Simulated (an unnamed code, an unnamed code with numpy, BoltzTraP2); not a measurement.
# Be2C: |S| of electrons against n = N_ionised, fitted and tested on a withheld row

The database entry behind the starting cell differs from later determinations by our own check (0.1 to 0.3 % short, probably kX units), so it need not match the best structure at ambient conditions.

System: Be2C, 2 Be and 1 C in the cell, space group Fm-3m. Cell as run: a = 3.062, b = 3.062, c = 3.062 Å, angles 60.0, 60.0, 60.0°, 3 atoms. From the study “What limits the mobility in Be2C”.

Method: DFT LDA, scalar-relativistic, plane waves, PAW (unnamed code). Settings shared by all rows: cutoff 420 eV. The relaxation-time mobilities include in-scattering, computed again from the inputs after a first pass without it. The continuum model cannot tell whether a carrier traps itself on a few atoms, as holes do in many halides and oxides. Two models stand side by side: the polaron model dresses the carrier and counts polar modes alone, while the relaxation-time model keeps the bare mass and adds acoustic and impurity scattering, so their mobilities need not agree. Hellwarth's formula also reads low where kT is well under the phonon energy, by about 3kT/2ħω. These are closed-form models on parabolic, isotropic bands, good for trends.

Parabolic valleys; elastic rates added, polar scattering with in-scattering (Rode's ladder).

Results; the value marked ? is withheld:

```csv
n = N_ionised (cm⁻³),|S| of electrons (μV/K)
1.000e15,1011
1.000e16,817
1.000e17,630
1.000e18,?
1.000e19,252
1.000e20,83
```

**Question.** Choose a law, fit it, and give the withheld |S| of electrons (n = N_ionised = 1.000e18 cm⁻³).

**Law.** For a non-degenerate semiconductor the Seebeck coefficient moves by (k/e) ln 10 = 198 μV/K for each decade of carriers, a straight line in log10 n. Only rows with |S| over 200 μV/K (a picked bound, near the onset of degeneracy) and past any maximum of |S| are used. In symbols, S = c0 + c1 log10 n, with |S| of electrons in μV/K.

**Fit.** Least squares on 4 rows: the means are 16.75 for log10 n and 677.5 for the value; the sums about the means are Sxx = 8.75 and Sxy = -1657.5. So c1 = Sxy/Sxx = -189.43 and c0 = 677.5 − c1 × 16.75 = 3850.43.

```csv
n = N_ionised (cm⁻³),log10 n,computed,fit,computed − fit
1.000e15,15,1011,1009.0,2.0
1.000e16,16,817,819.5,-2.5
1.000e17,17,630,630.1,-0.1
1.000e19,19,252,251.3,0.7
```

The slope is -189 μV/K a decade, 95 % of the non-degenerate 198.

**Prediction.** At n = N_ionised = 1.000e18 cm⁻³, log10 n = 18, so the law predicts 440.7 μV/K. The computed value is 449 μV/K, 8.3 above the prediction (1.9 % of it). The row lies between fitted rows, so this is an interpolation. The miss is 5 times the rms residual of the fit, 1.7.

Wall times in the study that this comes from, which may hold more runs than are used here (LDA, Be2C, 3 atoms), all on 2 threads of Arm Neoverse V2, shared host:

| program | run | k-mesh | cutoff | dense mesh | runs | wall time |
| --- | --- | --- | --- | --- | --- | --- |
| unnamed code | SCF | 8×8×8 | 420 eV | – | 3 | 0.32 to 1.3 s each |
| unnamed code | SCF | 12×12×12 | 420 eV | – | 1 | 0.64 s |
| unnamed code | SCF, dense-mesh levels and bands, from a saved state | 12×12×12 | 420 eV | 22×22×22 | 1 | 2 s |
| unnamed code | SCF and states at listed k-points, from a saved state | 12×12×12 | 420 eV | – | 1 | 0.99 s |
| BoltzTraP2 | BoltzTraP2 interpolation and integration | – | – | 22×22×22 | 1 | 7 s |
| unnamed code | SCF and states at listed k-points | 8×8×8 | 420 eV | – | 4 | 0.47 to 0.66 s each |
| unnamed code | relaxation of atoms and states at listed k-points | 8×8×8 | 420 eV | – | 2 | 1.6 to 1.7 s each |
| unnamed code | DFPT phonons | 12×12×12 | 420 eV | – | 1 | 17 s |

[Launcher and loader lines and one remark on files are left out of these logs.]

[Logs are printed without paths, hosts, clocks, repeated set-up lines and the standing remarks that a program may print on its own settings, such as how far it seeks lower states.]

[Hosts, paths, dates, database ids (printed as entryN), source tags and the programs' standing remarks are cut or masked in the printed files.]
